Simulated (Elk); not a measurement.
# E(M) of HfCo

Wanted: E(M) for HfCo, to see how near it is to a magnetic instability.

Method: PBE; all-electron APW+lo, Dirac cores, scalar-relativistic bands, in Elk 11.2.3 (patched build).

## (1) Starting point

It takes space group Pm-3m (No. 221, cubic). The conventional cell has a = 3.164 Å, b = 3.164 Å, c = 3.164 Å, α = 90.00°, β = 90.00°, γ = 90.00°. Hf has 8 Co at 2.74 Å nearest. Co has 8 Hf at 2.74 Å nearest. Farther neighbours are not listed.

The settings of this session are not all sound (see the inputs), so it shows what such settings give, not the properties of the crystal.

## (2) The free run

The free run shows where the moment settles by itself and gives the state from which the held runs start.

Moments are seeded by fields in the spheres (the last three columns under atoms), set against the wanted direction and reduced each loop.

The input, elk.in:

```
tasks
  0

xctype
  20

rgkmax
  7.0

nempty
  20

swidth
  0.002

reducebf
  0.5

epsengy
  1e-05

maxscl
  120

lmaxi
  3

vkloff
  0.500000 0.500000 0.500000

spinpol
  .true.

sppath
  './'

avec
  5.97909345832 0.00000000000 0.00000000000
  0.00000000000 5.97909345832 0.00000000000
  0.00000000000 0.00000000000 5.97909345832

atoms
  2
  'Hf.in'
  1
  0.5000000000 0.5000000000 0.5000000000   0.000000 0.000000 0.000000
  'Co.in'
  1
  0.0000000000 0.0000000000 0.0000000000   0.000000 0.000000 -0.060000

ngridk
  4 4 4
```

Command:

```console
$ OMP_NUM_THREADS=2 elk
```

Numbers of over 12 decimals in the logs are rounded to 6 here.

Log:

```text
Warning(gndstate): core states of species 2 leak from the muffin-tin :   0.5717936215E-03

--- INFO.OUT ---
┌─────────────────────────┐
│ Elk code version 11.2.3 │
└─────────────────────────┘

All units are atomic (Hartree, Bohr, etc.)

┌─────────────────────────────────────────────────┐
│ Ground-state run starting from atomic densities │
└─────────────────────────────────────────────────┘

Lattice vectors :
   5.979093458       0.000000000       0.000000000
   0.000000000       5.979093458       0.000000000
   0.000000000       0.000000000       5.979093458

Reciprocal lattice vectors :
   1.050859190       0.000000000       0.000000000
   0.000000000       1.050859190       0.000000000
   0.000000000       0.000000000       1.050859190

Unit cell volume      :    213.7499519
Brillouin zone volume :    1.160469096

Muffin-tin inner radius fraction :   0.1000000000E-01

Nuclei treated as point charges

Species : 1 (Hf)
 parameters loaded from : Hf.in
 name : hafnium
 nuclear charge    :   -72.00000000
 electronic charge :    72.00000000
 atomic mass :    325367.3659
 muffin-tin radius :    2.761255984
 number of radial points in muffin-tin :   1393
 inner part over the whole radius :   0.9982070147E-02
 number on inner part of muffin-tin    :    999
 approximate nuclear radius :   0.1000320365E-03
 number of mesh points to nuclear radius :    518
 atomic positions (lattice), magnetic fields (Cartesian) :
  1 :   0.00000000  0.00000000  0.00000000    0.00000000  0.00000000  0.00000000

Species : 2 (Co)
 parameters loaded from : Co.in
 name : cobalt
 nuclear charge    :   -27.00000000
 electronic charge :    27.00000000
 atomic mass :    107428.6517
 muffin-tin radius :    2.366790843
 number of radial points in muffin-tin :    993
 inner part over the whole radius :   0.9881816552E-02
 number on inner part of muffin-tin    :    700
 approximate nuclear radius :   0.7243775530E-04
 number of mesh points to nuclear radius :    333
 atomic positions (lattice), magnetic fields (Cartesian) :
  1 :   0.50000000  0.50000000  0.50000000    0.00000000  0.00000000 -0.06000000

Total number of atoms per unit cell :    2
Total muffin-tin volume :    143.7230110
 ratio of muffin-tin to unit cell volume :   0.6723885069

Spin treatment :
 spin-polarised
 global magnetic field (Cartesian) :    0.000000000       0.000000000       0.000000000
 collinear magnetisation in z-direction

Number of Bravais lattice symmetries :   48
Number of crystal symmetries         :   48
Crystal has inversion symmetry
Real symmetric eigensolver will be used

k-point grid :      4     4     4
k-point offset :   0.5000000000      0.5000000000      0.5000000000
k-point set is reduced with full crystal symmetry group
Total number of k-points :        4

Muffin-tin radius times maximum |G+k| :    7.000000000
 using average radius
Maximum |G+k| for APW functions       :    2.730084275
Maximum (1/2)|G+k|²                   :    3.726680073
Maximum |G| for potential and density :    12.00000000
Constant for pseudocharge density :    8
 order of it for each species :   15  15
 order of it for pair densities of each species (exact exchange by exxq0 0: 15) :   11   8
Radial integration step length :    1

G-vector grid sizes :     24    24    24
Number of G-vectors :     6235

Maximum angular momentum used for
 APW functions            :    8
 outer part of muffin-tin :    6
 inner part of muffin-tin :    3

Total nuclear charge    :   -99.00000000
Total core charge       :    58.00000000
Total valence charge    :    41.00000000
Total excess charge     :    0.000000000
Total electronic charge :    99.00000000

Effective Wigner radius, rₛ :   0.8017901942

Number of empty states         :     40
Total number of valence states :    122
Total number of core states    :     58

Third-order local-orbitals added for an l without core states : T
Total number of local-orbitals :     56

Exchange-correlation functional :     20     0     0
 Perdew-Burke-Ernzerhof, Phys. Rev. Lett. 77, 3865 (1996)
 gradient requirement :    1
 generalised gradient approximation (GGA)

Smearing type :    3
 Fermi-Dirac
Smearing width :   0.2000000000E-02
Effective electronic temperature (K) :    631.5500496

Mixing type :    3
 Broyden mixing, J. Phys. A: Math. Gen. 17, L317 (1984)

Kohn-Sham potential initialised from atomic data

┌──────────────────────────────┐
│ Self-consistent loop started │
└──────────────────────────────┘

┌─────────────────┐
│ Loop number : 1 │
└─────────────────┘

Energies :
 Fermi                       :     0.205833
 sum of occupied eigenvalues :     -10041.535308678
 electron kinetic            :      18302.639033099
 core electron kinetic       :      17628.951113200
 Coulomb                     :     -34424.133887119
 Coulomb potential           :     -27860.340169262
 nuclear-nuclear             :     -1663.7026314577
 electron-nuclear            :     -37702.720075702
 Hartree                     :      4942.2888200404
 Madelung                    :     -20493.963802488
 xc potential                :     -483.76527333715
 xc effective B-field        :    -0.34296019908892E-01
 external B-field            :      0.000000
 exchange                    :     -364.30804127358
 correlation                 :     -5.610374
 electron entropic           :    -0.98764225725769E-05
 total energy                :     -16491.413279398
 (external B-field energy excluded from total)

Density of states at Fermi energy :   0.2931724708
 (states/Hartree/unit cell)

Estimated indirect band gap :   0.2932030118E-01
 from k-point 3 to k-point 4
Estimated direct band gap   :   0.2988532022E-01
 at k-point 3

Charges :
 core                        :    58.00000000
 valence                     :    41.00000000
 interstitial                :    2.173066565
 muffin-tins (core leakage)
  species : 1 (Hf)
   atom 1                    :    69.88057239     (  0.1667452665E-06)
  species : 2 (Co)
   atom 1                    :    26.94636105     (  0.5708784653E-03)
 total in muffin-tins        :    96.82693343
 total calculated charge     :    98.99843149
 total charge                :    99.00000000
 error                       :   0.1568506542E-02

Moments :
 interstitial                :  -0.8130988923E-01
 muffin-tins
  species : 1 (Hf)
   atom 1                    :  -0.9290040472E-01
  species : 2 (Co)
   atom 1                    :    1.173805235
 total in muffin-tins        :    1.080904830
 total moment                :   0.9995949411

┌─────────────────┐
│ Loop number : 2 │
└─────────────────┘

Energies :
 Fermi                       :     0.208007
 sum of occupied eigenvalues :     -10041.528384294
 electron kinetic            :      18302.698041195
 core electron kinetic       :      17628.927272238
 Coulomb                     :     -34423.924748485
 Coulomb potential           :     -27860.282448053
 nuclear-nuclear             :     -1663.7026314577
 electron-nuclear            :     -37702.355960531
 Hartree                     :      4942.1338435038
 Madelung                    :     -20493.783524459
 xc potential                :     -483.87361696936
 xc effective B-field        :    -0.36064858761303E-01
 external B-field            :      0.000000
 exchange                    :     -364.26313622900
 correlation                 :     -5.610364
 electron entropic           :    -0.93057379402130E-05
 total energy                :     -16491.100217045
 (external B-field energy excluded from total)

Density of states at Fermi energy :   0.2750339477
 (states/Hartree/unit cell)

Estimated indirect band gap :   0.2939860948E-01
 from k-point 3 to k-point 3
Estimated direct band gap   :   0.2939860948E-01
 at k-point 3

Charges :
 core                        :    58.00000000
 valence                     :    41.00000000
 interstitial                :    2.191820712
 muffin-tins (core leakage)
  species : 1 (Hf)
   atom 1                    :    69.91659542     (  0.1655428719E-06)
  species : 2 (Co)
   atom 1                    :    26.89158387     (  0.5733614430E-03)
 total in muffin-tins        :    96.80817929
 total calculated charge     :    98.99843156
 total charge                :    99.00000000
 error                       :   0.1568442426E-02

Moments :
 interstitial                :  -0.9043624921E-01
 muffin-tins
  species : 1 (Hf)
   atom 1                    :  -0.1088352272
  species : 2 (Co)
   atom 1                    :    1.199010671
 total in muffin-tins        :    1.090175444
 total moment                :   0.9997391947

RMS change in Kohn-Sham potential (target) :    3.995536158     (  0.1000000000E-05)
Absolute change in total energy (target)   :   0.3130623530     (  0.1000000000E-04)

[... loops 3 to 19 left out ...]

┌──────────────────┐
│ Loop number : 20 │
└──────────────────┘

Energies :
 Fermi                       :     0.346407
 sum of occupied eigenvalues :     -10034.531825650
 electron kinetic            :      18303.213515056
 core electron kinetic       :      17628.951743533
 Coulomb                     :     -34424.900024769
 Coulomb potential           :     -27854.767558872
 nuclear-nuclear             :     -1663.7026314577
 electron-nuclear            :     -37709.896197822
 Hartree                     :      4948.6988045108
 Madelung                    :     -20497.516245333
 xc potential                :     -482.94191310323
 xc effective B-field        :    -0.35868524127276E-01
 external B-field            :      0.000000
 exchange                    :     -364.02819658782
 correlation                 :     -5.613296
 electron entropic           :    -0.53180971191798E-04
 total energy                :     -16491.328055609
 (external B-field energy excluded from total)

Density of states at Fermi energy :    1.948486716
 (states/Hartree/unit cell)

Estimated indirect band gap :   0.2210168930E-01
 from k-point 3 to k-point 2
Estimated direct band gap   :   0.2359452262E-01
 at k-point 3

Charges :
 core                        :    58.00000000
 valence                     :    41.00000000
 interstitial                :    2.299444911
 muffin-tins (core leakage)
  species : 1 (Hf)
   atom 1                    :    70.47582690     (  0.1345897473E-06)
  species : 2 (Co)
   atom 1                    :    26.22472818     (  0.5717937025E-03)
 total in muffin-tins        :    96.70055509
 total calculated charge     :    98.99853453
 total charge                :    99.00000000
 error                       :   0.1465471550E-02

Moments :
 interstitial                :  -0.6311404114E-01
 muffin-tins
  species : 1 (Hf)
   atom 1                    :  -0.7605754994E-01
  species : 2 (Co)
   atom 1                    :    1.138514693
 total in muffin-tins        :    1.062457143
 total moment                :   0.9993431017

RMS change in Kohn-Sham potential (target) :   0.8103641530E-06 (  0.1000000000E-05)
Absolute change in total energy (target)   :   0.6756079529E-05 (  0.1000000000E-04)

Convergence targets achieved

┌──────────────────┐
│ Loop number : 21 │
└──────────────────┘

Energies :
 Fermi                       :     0.346406
 sum of occupied eigenvalues :     -10034.531834990
 electron kinetic            :      18303.213529722
 core electron kinetic       :      17628.951742062
 Coulomb                     :     -34424.900039122
 Coulomb potential           :     -27854.767562635
 nuclear-nuclear             :     -1663.7026314577
 electron-nuclear            :     -37709.896222192
 Hartree                     :      4948.6988145276
 Madelung                    :     -20497.516257805
 xc potential                :     -482.94193403428
 xc effective B-field        :    -0.35868283980360E-01
 external B-field            :      0.000000
 exchange                    :     -364.02819833797
 correlation                 :     -5.613296
 electron entropic           :    -0.53181325272929E-04
 total energy                :     -16491.328057063
 (external B-field energy excluded from total)

Density of states at Fermi energy :    1.948503500
 (states/Hartree/unit cell)

Estimated indirect band gap :   0.2210165398E-01
 from k-point 3 to k-point 2
Estimated direct band gap   :   0.2359445293E-01
 at k-point 3

Charges :
 core                        :    58.00000000
 valence                     :    41.00000000
 interstitial                :    2.299444539
 muffin-tins (core leakage)
  species : 1 (Hf)
   atom 1                    :    70.47582516     (  0.1345875944E-06)
  species : 2 (Co)
   atom 1                    :    26.22473030     (  0.5717936215E-03)
 total in muffin-tins        :    96.70055546
 total calculated charge     :    98.99853453
 total charge                :    99.00000000
 error                       :   0.1465471932E-02

Moments :
 interstitial                :  -0.6311265265E-01
 muffin-tins
  species : 1 (Hf)
   atom 1                    :  -0.7605676680E-01
  species : 2 (Co)
   atom 1                    :    1.138512539
 total in muffin-tins        :    1.062455772
 total moment                :   0.9993431193

┌──────────────────────────────┐
│ Self-consistent loop stopped │
└──────────────────────────────┘

Warning : core states of species 2 leak from the muffin-tin :   0.5717936215E-03

Wrote STATE.OUT
```

Run time: 20 s. Hardware: 2 threads of Arm Neoverse V2, shared host; peak memory 0.19 GiB.

Read from the output:

| Item | Value |
| --- | --- |
| density of states at the Fermi level | 0.07161 states/eV/cell |
| moment between the spheres | -0.06311 μB |
| magnetization | 0.9993 μB |
| final state | ferromagnetic |
| largest moment | 1.139 μB |

After 21 cycles the largest moment stands at 1.14 μB.

## (3) Moment fixed at 0.8 μB

Holding the total moment away from its free value maps the energy around and beyond the minimum.

A uniform field is adjusted until the total moment meets the target; the run goes on from the state before.

elk.in, as its differences from that of step 2:

```diff
@@ -1,3 +1,3 @@
 tasks
-  0
+  1
 
@@ -33,2 +33,11 @@
 
+fsmtype
+  1
+
+momfix
+  0.000000 0.000000 0.800000
+
+taufsm
+  0.005
+
 sppath
@@ -48,3 +57,3 @@
   1
-  0.0000000000 0.0000000000 0.0000000000   0.000000 0.000000 -0.060000
+  0.0000000000 0.0000000000 0.0000000000   0.000000 0.000000 -0.000060
```

Command:

```console
$ OMP_NUM_THREADS=2 elk
```

Log:

```text
Warning(gndstate): core states of species 2 leak from the muffin-tin :   0.5731141745E-03

--- INFO.OUT ---
┌─────────────────────────┐
│ Elk code version 11.2.3 │
└─────────────────────────┘

All units are atomic (Hartree, Bohr, etc.)

┌──────────────────────────────────────────┐
│ Ground-state run resuming from STATE.OUT │
└──────────────────────────────────────────┘

Lattice vectors :
   5.979093458       0.000000000       0.000000000
   0.000000000       5.979093458       0.000000000
   0.000000000       0.000000000       5.979093458

Species : 1 (Hf)
 muffin-tin radius :    2.761255984
 atomic positions (lattice), magnetic fields (Cartesian) :
  1 :   0.00000000  0.00000000  0.00000000    0.00000000  0.00000000  0.00000000

Species : 2 (Co)
 muffin-tin radius :    2.366790843
 atomic positions (lattice), magnetic fields (Cartesian) :
  1 :   0.50000000  0.50000000  0.50000000    0.00000000  0.00000000  0.00000000

Total number of atoms per unit cell :    2
Total muffin-tin volume :    143.7230110
 ratio of muffin-tin to unit cell volume :   0.6723885069

Spin treatment :
 spin-polarised
 global magnetic field (Cartesian) :    0.000000000       0.000000000       0.000000000
 collinear magnetisation in z-direction
 fixed spin moment (FSM) calculation, type :    1
  fixing total moment to (Cartesian) :
     0.000000000       0.000000000      0.8000000000

Number of Bravais lattice symmetries :   48
Number of crystal symmetries         :   48
Crystal has inversion symmetry
Real symmetric eigensolver will be used

k-point grid :      4     4     4
k-point offset :   0.5000000000      0.5000000000      0.5000000000
k-point set is reduced with full crystal symmetry group
Total number of k-points :        4

Muffin-tin radius times maximum |G+k| :    7.000000000
 using average radius
Maximum |G+k| for APW functions       :    2.730084275
Maximum (1/2)|G+k|²                   :    3.726680073
Maximum |G| for potential and density :    12.00000000
Constant for pseudocharge density :    8
 order of it for each species :   15  15
 order of it for pair densities of each species (exact exchange by exxq0 0: 15) :   11   8
Radial integration step length :    1

G-vector grid sizes :     24    24    24
Number of G-vectors :     6235

Maximum angular momentum used for
 APW functions            :    8
 outer part of muffin-tin :    6

Number of empty states         :     40
Total number of valence states :    122
Total number of core states    :     58

Third-order local-orbitals added for an l without core states : T
Total number of local-orbitals :     56

Exchange-correlation functional :     20     0     0
 Perdew-Burke-Ernzerhof, Phys. Rev. Lett. 77, 3865 (1996)
 gradient requirement :    1
 generalised gradient approximation (GGA)

Smearing type :    3
 Fermi-Dirac
Smearing width :   0.2000000000E-02
Effective electronic temperature (K) :    631.5500496

Mixing type :    1
 Adaptive linear mixing

Potential read in from STATE.OUT

┌──────────────────────────────┐
│ Self-consistent loop started │
└──────────────────────────────┘

[... earlier loops left out ...]

┌──────────────────┐
│ Loop number : 97 │
└──────────────────┘

Energies :
 Fermi                       :     0.348575
 sum of occupied eigenvalues :     -10034.524441937
 electron kinetic            :      18303.197068570
 core electron kinetic       :      17628.951429609
 Coulomb                     :     -34424.884817489
 Coulomb potential           :     -27854.754196640
 nuclear-nuclear             :     -1663.7026314577
 electron-nuclear            :     -37709.900428101
 Hartree                     :      4948.7182420690
 Madelung                    :     -20497.507719169
 xc potential                :     -482.94840531722
 xc effective B-field        :    -0.25105636236272E-01
 external B-field            :      0.000000
 exchange                    :     -364.02423967623
 correlation                 :     -5.613752
 electron entropic           :    -0.93830503458643E-03
 total energy                :     -16491.326678504
 (external B-field energy excluded from total)

Density of states at Fermi energy :    72.50986240
 (states/Hartree/unit cell)

Estimated indirect band gap :   0.3385851648E-02
 from k-point 3 to k-point 4
Estimated direct band gap   :   0.1150854230E-01
 at k-point 3

Charges :
 core                        :    58.00000000
 valence                     :    41.00000000
 interstitial                :    2.295517489
 muffin-tins (core leakage)
  species : 1 (Hf)
   atom 1                    :    70.47258088     (  0.1344969291E-06)
  species : 2 (Co)
   atom 1                    :    26.23190163     (  0.5731141745E-03)
 total in muffin-tins        :    96.70448251
 total calculated charge     :    98.99854400
 total charge                :    99.00000000
 error                       :   0.1455998793E-02

Moments :
 interstitial                :  -0.6382123533E-01
 muffin-tins
  species : 1 (Hf)
   atom 1                    :  -0.8812574472E-01
  species : 2 (Co)
   atom 1                    :   0.9518629128
 total in muffin-tins        :   0.8637371681
 total moment                :   0.7999159327

FSM global effective field   :   0.7747424713E-02

┌──────────────────────────────┐
│ Self-consistent loop stopped │
└──────────────────────────────┘

Warning : core states of species 2 leak from the muffin-tin :   0.5731141745E-03

Wrote STATE.OUT
```

Wall time 90 s (2 threads); peak memory 0.19 GiB.

Read from the output:

| Property | Result |
| --- | --- |
| magnetization | 0.7999 μB |

It lies 37.5 meV a cell above the free run.

(Continued in part 2 of 2.)

[Logs and program files are shortened in this print: banners, set-up blocks, solver, clock and traceback lines can be left out without a mark of their own.]

[Logs are printed without paths, hosts, clocks, repeated set-up lines and the standing remarks that a program may print on its own settings, such as how far it seeks lower states.]

[Hosts, paths, dates, database ids (printed as entryN), source tags and the programs' standing remarks are cut or masked in the printed files.]

[Where a cell is said to come from a database of computed structures, the database is the Materials Project.]
